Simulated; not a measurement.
# InPd: pressure against volume, fitted and tested on a withheld row

System: InPd, 1 In and 1 Pd in the cell, space group Pm-3m. From the study “InPd (Pm-3m): a volume series of phonon spectra”.

Method: DFT PBEsol, scalar-relativistic, plane waves, PAW. Settings shared by all rows: cutoff 420 eV, 16×16×16 k-mesh, Methfessel-Paxton occupations, smearing width 0.2 eV, search for lower states off, PAW set soft 2.

Each row is one run; the cell is scaled evenly and the fractional positions agree within 0.0002.

Results; the value marked ? is withheld (times on 4 threads of Arm Neoverse V2, shared host):

```csv
volume (Å³/atom),pressure (GPa),time
16.775,2.93,1.2 s
17.459,?,1.2 s
17.802,-4.79,1.2 s
18.144,-6.72,1.2 s
18.572,-8.78,1.2 s
```

**Question.** Fit the rows given and predict the pressure at volume = 17.459 Å³/atom.

**Law.** The bulk modulus is B = −dP/d ln V, and it changes with volume, so the pressure is fitted as a parabola in u = ln(V/17.802). In symbols, P = c0 + c1 u + c2 u², with pressure in GPa.

**Fit.** Least squares on 4 rows gives c0 = -4.7818, c1 = -109.075 and c2 = 348.241.

```csv
volume (Å³/atom),u,computed,fit,computed − fit
16.775,-0.059421,2.93,2.929,0.001
17.802,0,-4.79,-4.782,-0.008
18.144,0.019029,-6.72,-6.731,0.011
18.572,0.042344,-8.78,-8.776,-0.004
```

At V = 17.802, where u = 0, the slope gives B = −dP/d ln V = 109 GPa. The fit crosses zero pressure at u = -0.039, V = 17.12 Å³/atom.

**Prediction.** At volume = 17.459 Å³/atom, u = -0.019456, so the law predicts -2.528 GPa. The computed value is -2.56 GPa, 0.032 below the prediction (1.3 % of it). The row lies between fitted rows, so this is an interpolation.

[Logs are printed without paths, hosts, clocks, repeated set-up lines and the standing remarks that a program may print on its own settings, such as how far it seeks lower states.]

[Hosts, paths, dates, database ids (printed as entryN), source tags and the programs' standing remarks are cut or masked in the printed files.]

[A step with changed settings may run another functional than the one named; its input shows which.]
